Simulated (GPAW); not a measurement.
# Dielectric function and optical constants of CuAgO2

Aim: the dielectric function of CuAgO2, and the optical constants that follow from it.

Method: DFT, PBE, plane-wave PAW (GPAW data sets), scalar-relativistic, RPA, optical limit, in GPAW 26.7.0.

### 1. Set-up

It takes space group R-3m (No. 166, trigonal). Conventional cell: a = 3.039 Å, b = 3.039 Å, c = 18.590 Å, α = 90.00°, β = 90.00°, γ = 120.00°. Nearest to Ag lie 2 O at 2.07 Å. Nearest to Cu lie 6 O at 2.04 Å. Nearest to O lie 3 Cu at 2.04 Å and 1 Ag at 2.07 Å. Farther neighbours and most contacts between anions are not listed.

### 2. Ground state

The self-consistent density comes first; it also tells whether there is a gap, which decides the occupations and the need for a Drude term.

This step: DFT, PBE, plane-wave PAW (GPAW data sets), scalar-relativistic, ground state (GPAW 26.7.0).

gs.py

```python
from ase import Atoms
from ase.dft.bandgap import bandgap
from gpaw import GPAW, PW, FermiDirac

atoms = Atoms(['Ag', 'Cu', 'O', 'O'],
              cell=[[1.51955050, 0.87731289, 6.19666667],
                    [-1.51955050, 0.87731289, 6.19666667],
                    [0.00000000, -1.75462578, 6.19666667]],
              scaled_positions=[[0.00000000, 0.00000000, 0.00000000],
                                [0.50000000, 0.50000000, 0.50000000],
                                [0.88880000, 0.88880000, 0.88880000],
                                [0.11120000, 0.11120000, 0.11120000]],
              pbc=[True, True, True])
atoms.calc = GPAW(mode=PW(400), xc='PBE', kpts={'size': (9, 9, 9), 'gamma': True},
                  occupations=FermiDirac(0.05), maxiter=150, txt='gs.txt')
print('energy (eV)', atoms.get_potential_energy())
print('Fermi level (eV)', atoms.calc.get_fermi_level())
print('valence electrons', atoms.calc.get_number_of_electrons())
print('gap (eV)', bandgap(atoms.calc, output=None)[0])
print('direct gap (eV)', bandgap(atoms.calc, direct=True, output=None)[0])
atoms.calc.write('gs.gpw')
```

Command:

```sh
$ OMP_NUM_THREADS=1 python gs.py
```

Numbers of over 12 decimals in the logs are rounded to 6 here.

Log:

```text
__  _  _
 | _ |_)|_||  |
 |__||  | ||/\| - 26.7.0

Versions:
  Python: 3.12.14
  ASE:    3.29.0
  Numpy:  2.5.5
  Scipy:  1.18.1
  Libxc:  7.0.0

Input parameters:
  mode=PW(ecut=400.0),
  kpts=MonkhorstPack(size=(9, 9, 9), gamma=True),
  maxiter=150,
  occupations=Occupations(name='fermi-dirac', width=0.05, fixmagmom=False),
  xc=XC(name='PBE')

Diagonalizing LCAO Hamiltonian
Converting LCAO to pw mode

       O

       Cu

       O

       Ag

Atoms  # Å, Bohr magnetons
|   | symbol |        x |         y |         z |    initial magnetic moments |
| 0 |     Ag | 0.000000 |  0.000000 |  0.000000 | ( 0.0000,  0.0000,  0.0000) |
| 1 |     Cu | 0.000000 |  0.000000 |  9.295000 | ( 0.0000,  0.0000,  0.0000) |
| 2 |      O | 0.000000 |  0.000000 | 16.522792 | ( 0.0000,  0.0000,  0.0000) |
| 3 |      O | 0.000000 | -0.000000 |  2.067208 | ( 0.0000,  0.0000,  0.0000) |

Unit cell  # Å
| periodic |         x |         y |        z |  lengths |    angles |
|      yes |  1.519551 |  0.877313 | 6.196667 | 6.440294 | 27.294581 |
|      yes | -1.519551 |  0.877313 | 6.196667 | 6.440294 | 27.294581 |
|      yes |  0.000000 | -1.754626 | 6.196667 | 6.440294 | 27.294581 |

Number of symmetries: 12
Symmetry operations  # r_c * U_cc + t_c -> r_c
|    | kind |            matrix            |
|  0 |  E   |  1, 0, 0,  0, 1, 0,  0, 0, 1 |
|  1 |  σ   |  1, 0, 0,  0, 0, 1,  0, 1, 0 |
|  2 |  σ   |  0, 1, 0,  1, 0, 0,  0, 0, 1 |
|  3 |  C3  |  0, 1, 0,  0, 0, 1,  1, 0, 0 |
|  4 |  C3  |  0, 0, 1,  1, 0, 0,  0, 1, 0 |
|  5 |  σ   |  0, 0, 1,  0, 1, 0,  1, 0, 0 |
|  6 |  C2  |  0, 0,-1,  0,-1, 0, -1, 0, 0 |
|  7 |  S6  |  0, 0,-1, -1, 0, 0,  0,-1, 0 |
|  8 |  S6  |  0,-1, 0,  0, 0,-1, -1, 0, 0 |
|  9 |  C2  |  0,-1, 0, -1, 0, 0,  0, 0,-1 |
| 10 |  C2  | -1, 0, 0,  0, 0,-1,  0,-1, 0 |
| 11 |  i   | -1, 0, 0,  0,-1, 0,  0, 0,-1 |

BZ-sampling:
  Number of BZ points: 729
  Number of IBZ points: 85

  Monkhorst-Pack size: [9, 9, 9]
  Monkhorst-Pack shift: [0, 0, 0]

K-points  # in reciprocal-cell coordinates
|     |                                coordinates |     weight |
|   0 | (  0.00000000,   0.00000000,   0.00000000) | 0.00137174 |
|   1 | (  0.11111111,   0.00000000,  -0.11111111) | 0.00823045 |
|   2 | (  0.11111111,   0.00000000,   0.00000000) | 0.00823045 |
|   3 | (  0.11111111,   0.11111111,  -0.11111111) | 0.00823045 |
|   4 | (  0.11111111,   0.11111111,   0.00000000) | 0.00823045 |
|   5 | (  0.11111111,   0.11111111,   0.11111111) | 0.00274348 |
|   6 | (  0.22222222,  -0.11111111,  -0.11111111) | 0.00823045 |
|   7 | (  0.22222222,   0.00000000,  -0.22222222) | 0.00823045 |
|   8 | (  0.22222222,   0.00000000,  -0.11111111) | 0.01646091 |
|   9 | (  0.22222222,   0.00000000,   0.00000000) | 0.00823045 |
| ... |                                            |            |
|  84 | (  0.44444444,   0.44444444,   0.44444444) | 0.00274348 |

Plane wave coefficients: 923
Cutoff: 400.0 eV

Spin-components: 1 (collinear spins)
Bands:           28
Projectors:      22
Spin-degeneracy: 2
Datatype:        complex128

Parallelization:
  kpt:    1
  domain: 1
  band:   1

Density:
  Valence electrons: 40.0
  Components: 1
  Grid points: [30 30 30]
  Charge: 0.0  # |e|

Potential:
  Grid points: [30 30 30]

species:
  Ag:
    name:    Silver
    id:
    Z:       47.0
    valence: 17
    core:    30
    charge:  0.0  # [|e|]
    compensation charges:
      type: gauss
      rc: 0.40  # [Å]
      lmax: 2
    cutoffs:
      filter: 2.35  # [Å]
      core: 2.19  # [Å]
    projectors
    | kind |    occ | energy [eV] | rcut [Å] |
    |   5s |  1.000 |      -4.401 |    1.286 |
    |   4p |  6.000 |     -58.577 |    1.328 |
    |   5p |  0.000 |      -0.738 |    1.328 |
    |   4d | 10.000 |      -7.446 |    1.180 |
    |    s |        |      22.811 |    1.286 |
    |    d |        |      19.766 |    1.180 |

    Using partial waves for Ag as LCAO basis

  Cu:
    name:    Copper
    id:
    Z:       29.0
    valence: 11
    core:    18
    charge:  0.0  # [|e|]
    compensation charges:
      type: gauss
      rc: 0.33  # [Å]
      lmax: 2
    cutoffs:
      filter: 2.06  # [Å]
      core: 2.43  # [Å]
    projectors
    | kind |    occ | energy [eV] | rcut [Å] |
    |   4s |  1.000 |      -4.609 |    1.164 |
    |   4p |  0.000 |      -0.698 |    1.164 |
    |   3d | 10.000 |      -5.039 |    1.058 |
    |    s |        |      22.603 |    1.164 |
    |    p |        |      26.513 |    1.164 |
    |    d |        |      22.172 |    1.058 |

    Using partial waves for Cu as LCAO basis

  O:
    name:    Oxygen
    id:
    Z:       8.0
    valence: 6
    core:    2
    charge:  0.0  # [|e|]
    compensation charges:
      type: gauss
      rc: 0.21  # [Å]
      lmax: 2
    cutoffs:
      filter: 1.17  # [Å]
      core: 0.83  # [Å]
    projectors
    | kind |    occ | energy [eV] | rcut [Å] |
    |   2s |  2.000 |     -23.961 |    0.688 |
    |   2p |  4.000 |      -9.029 |    0.598 |
    |    s |        |       3.251 |    0.688 |
    |    p |        |      18.182 |    0.598 |
    |    d |        |       0.000 |    0.619 |

    Using partial waves for O as LCAO basis

Reference energy: -193700.982797  # eV

eigensolver:
  PPCG
  Converge bands: occupied
  niter=2

density mixing:
  MSR1-Mixer
  Pratt-step length: 0.05
  Maximum mixing coefficient: 0.75
  Old densities: 10
  SVD Regularization: 0.005
  Good broyden scale: 1.0
  Trust region scale: 1.0
  Backstep threshold: 4.0
  History deletion threshold: 6.0
  Fourier metric: weight=20.0, sigma=0.015

occupation numbers:
  Fermi-Dirac:
    width: 0.0500  # eV

poisson solver:
  ecut: 3200.0  # eV

xc functional:
  name: PBE with 2 nearest neighbor stencil

convergence criteria:
- Maximum [total energy] change in last 3 cyles: 0.0005 eV / valence electron
- Maximum integral of absolute [dens]ity change: 0.0001 electrons / valence electron
- Maximum integral of absolute [eigenst]ate change: 4e-08 eV^2 / valence electron
maximum number of iterations: 150

SCF iterations
|iter     |      energy | eigst |  dens |
|iter:   1||  -19.920590 | -0.30 |       |
|iter:   2||  -17.197964 | -1.60 | -0.96 |
|iter:   3||  -14.577285 | -1.37 | -1.06 |
|iter:   4||  -14.402594 | -2.26 | -1.44 |
|iter:   5||  -14.366007 | -2.83 | -1.67 |
|iter:   6||  -14.325290 | -2.81 | -1.86 |
|iter:   7||  -14.325035 | -4.81 | -2.78 |
|iter:   8||  -14.325173c| -5.74 | -3.07 |
|iter:   9||  -14.325183c| -6.60 | -3.66 |
|iter:  10||  -14.325182c| -8.25c| -4.38c|

Converged in 10 steps
SCF loop duration: 104.469 s (10.447 s/step)
Energy contributions relative to reference atoms: (reference = -193700.982797)

Energy contributions:
  Kinetic:         -21.733118
  Coulomb:          18.244120
  Zero:              0.294541
  External:          0.000000
  Xc:              -11.115599
  Entropy:          -0.030250
  Spinorbit:         0.000000
  ----------------------------
  Free energy:     -14.340307
  Extrapolated:    -14.325182

dipole moment: (0.000000, -0.000000, -58.008524)  # |e|*Ang

Fermi level: 5.345
Eigenvalues  # (at kpt = [0.000, 0.000, 0.000])
| band index |      eig [eV] | occ [0-2] |
|          0 |       -49.713 |     2.000 |
|        ... |               |           |
|         11 |         2.199 |     2.000 |
|         12 |         2.199 |     2.000 |
|         13 |         2.522 |     2.000 |
|         14 |         2.726 |     2.000 |
|         15 |         2.726 |     2.000 |
|         16 |         3.109 |     2.000 |
|         17 |         3.576 |     2.000 |
|         18 |         3.576 |     2.000 |
|         19 |         5.971 |     0.000 |
|         20 |         5.971 |     0.000 |
|         21 |         6.668 |     0.000 |
|         22 |        11.308 |     0.000 |
|         23 |        12.595 |     0.000 |
|         24 |        16.971 |     0.000 |
|         25 |        20.986 |     0.000 |
|         26 |        20.986 |     0.000 |
|         27 |        22.420 |     0.000 |

No gap
No difference between direct/indirect transitions

--- standard output ---
energy (eV) -14.325182
Fermi level (eV) 5.344710
valence electrons 40.0
gap (eV) 0.0
direct gap (eV) 0.0
```

Elapsed: 1.9 min, on 1 thread of Arm Neoverse V2, shared host; peak memory 0.24 GiB.

This run has no spin polarisation, although Cu can carry a moment.

Numbers from this step:

| Quantity | Value |
| --- | --- |
| energy | -14.33 eV |
| Fermi energy | 5.345 eV |
| electrons | 40 |

There are states at the Fermi level within the smearing, so the occupations stay smeared and the carriers get a Drude term.

### 3. Bands for the response

At the fixed density, many empty bands are solved on the mesh of the response, since the spectrum sums over them.

This step: DFT, PBE, plane-wave PAW (GPAW data sets), scalar-relativistic, bands at fixed density (GPAW 26.7.0).

nscf.py

```python
from ase.dft.bandgap import bandgap
from gpaw import GPAW, FermiDirac

calc = GPAW('gs.gpw').fixed_density(kpts={'size': (12, 12, 12), 'gamma': True}, nbands=52, convergence={'bands': 46},
                                    occupations=FermiDirac(0.05), txt='nscf.txt')
print('gap (eV)', bandgap(calc, output=None)[0])
print('direct gap (eV)', bandgap(calc, direct=True, output=None)[0])
print('top band over the Fermi level (eV)', min(calc.get_eigenvalues(kpt=k)[45] for k in range(len(calc.get_ibz_k_points()))) - calc.get_fermi_level())
calc.write('full.gpw', mode='all')
```

Command:

```sh
$ OMP_NUM_THREADS=1 python nscf.py
```

Log:

```text
Diagonalizing LCAO Hamiltonian
Converting LCAO to pw mode
convergence criteria:
- Maximum integral of absolute [eigenst]ate change: 4e-08 eV^2 / valence electron
maximum number of iterations: 150

SCF iterations
|iter     |      energy | eigst |  dens |
|iter:   1||             | +3.01 |       |
|iter:   2||             | +1.74 |       |
|iter:   3||             | +0.59 |       |
|iter:   4||             | -0.74 |       |
|iter:   5||             | -1.76 |       |
|iter:   6||             | -2.93 |       |
|iter:   7||             | -3.85 |       |
|iter:   8||             | -4.98 |       |
|iter:   9||             | -5.90 |       |
|iter:  10||             | -6.96 |       |
|iter:  11||             | -7.60c|       |
SCF steps: 11
  __  _  _
 | _ |_)|_||  |
 |__||  | ||/\| - 26.7.0

Versions:
  Python: 3.12.14
  ASE:    3.29.0
  Numpy:  2.5.5
  Scipy:  1.18.1
  Libxc:  7.0.0

Input parameters:
  mode=PW(ecut=400.0),
  convergence={'bands': 46},
  gpts=array([30, 30, 30]),
  kpts=MonkhorstPack(size=(12, 12, 12), gamma=True),
  maxiter=150,
  nbands=52,
  occupations=Occupations(name='fermi-dirac', width=0.05, fixmagmom=False),
  parallel={},
  xc=XC(name='PBE')

--- standard output ---
gap (eV) 0.0
direct gap (eV) 0.0
top band over the Fermi level (eV) 29.985007
```

It took 7.1 min on 1 thread; peak memory 0.4 GiB.

### 4. Dielectric function, RPA

Transitions between filled and empty bands, summed over the zone, give the optical response, so mesh, band count and broadening shape it.

The induced potential is part of this response.

This step: DFT, PBE, plane-wave PAW (GPAW data sets), scalar-relativistic, RPA, optical limit (GPAW 26.7.0).

df.py

```python
from gpaw.response.df import DielectricFunction

df = DielectricFunction('full.gpw', frequencies={'type': 'nonlinear', 'domega0': 0.03, 'omega2': 8},
                        ecut=80,
                        eta=0.2,
                        nbands=46,
                        rate=0.1,
                        txt='df.txt')
for direction in ['x', 'z']:
    df.get_dielectric_function(xc='RPA', direction=direction, filename=f'df_{direction}.csv')
```

Command:

```sh
$ OMP_NUM_THREADS=1 python df.py
```

Log:

```text
Using integrator: PointIntegrator
NonLinearFrequencyDescriptor(from 0.000 to 90.926 eV, 532 points)
Nonperiodic BCs:  [False False False]
Using integrator: PointIntegrator
NonLinearFrequencyDescriptor(from 0.000 to 90.926 eV, 532 points)
Nonperiodic BCs:  [False False False]
Using integrator: PointIntegrator

Calculating chi0 body with:
    Ground state adapter containing:
    Number of spins: 1
    Number of kpoints: 1728
    Number of irreducible kpoints: 189
    Number of completely occupied states: 19
    Number of partially occupied states: 21

    Linear response parametrization:
    q_c: [0.0, 0.0, 0.0]
    Number of frequency points: 532
    Planewave cutoff: 80.0
    Number of bands: 46
    Number of planewaves: 75
    Broadening (eta): 0.2

Integrating chi0 body.

Symmetries of q_c:
    Direct symmetries (Uq -> q): 12
    Indirect symmetries (TUq -> q): 0
In total 12 allowed symmetries.

189 groups of equivalent kpoints. 89.0625% reduction.

Integral kind: spectral function

Calculating chi0 optical extensions with:
    Ground state adapter containing:
    Number of spins: 1
    Number of kpoints: 1728
    Number of irreducible kpoints: 189
    Number of completely occupied states: 19
    Number of partially occupied states: 21

    Linear response parametrization:
    Number of frequency points: 532
    Planewave cutoff: 80.0
    Number of bands: 46
    Number of planewaves: 75
    Broadening (eta): 0.2
Integrating chi0 head and wings.

Symmetries of q_c:
    Direct symmetries (Uq -> q): 12
    Indirect symmetries (TUq -> q): 0
In total 12 allowed symmetries.

189 groups of equivalent kpoints. 89.0625% reduction.

Integral kind: spectral function wings

Calculating drude chi0 with:
    Number of frequency points:532
    Plasma frequency decay rate: 0.1 eV

    Ground state adapter containing:
    Number of spins: 1
    Number of kpoints: 1728
    Number of irreducible kpoints: 189
    Number of completely occupied states: 19
    Number of partially occupied states: 21

Symmetries of q_c:
    Direct symmetries (Uq -> q): 12
    Indirect symmetries (TUq -> q): 0
In total 12 allowed symmetries.

189 groups of equivalent kpoints. 89.0625% reduction.

Integral kind: intraband
Plasma frequency:
[[4.14+0.j 0.  -0.j 0.  -0.j]
 [0.  +0.j 4.14+0.j 0.  -0.j]
 [0.  +0.j 0.  -0.j 2.6 +0.j]]
```

The job ended after 2.1 min (1 thread; peak memory 0.44 GiB).

(Part 1 of 2 ends here.)

[Machine, clock and banner lines and Python warnings are left out of the logs.]

[Logs are printed without paths, hosts, clocks, repeated set-up lines and the standing remarks that a program may print on its own settings, such as how far it seeks lower states.]

[Hosts, paths, dates, database ids (printed as entryN), source tags and the programs' standing remarks are cut or masked in the printed files.]
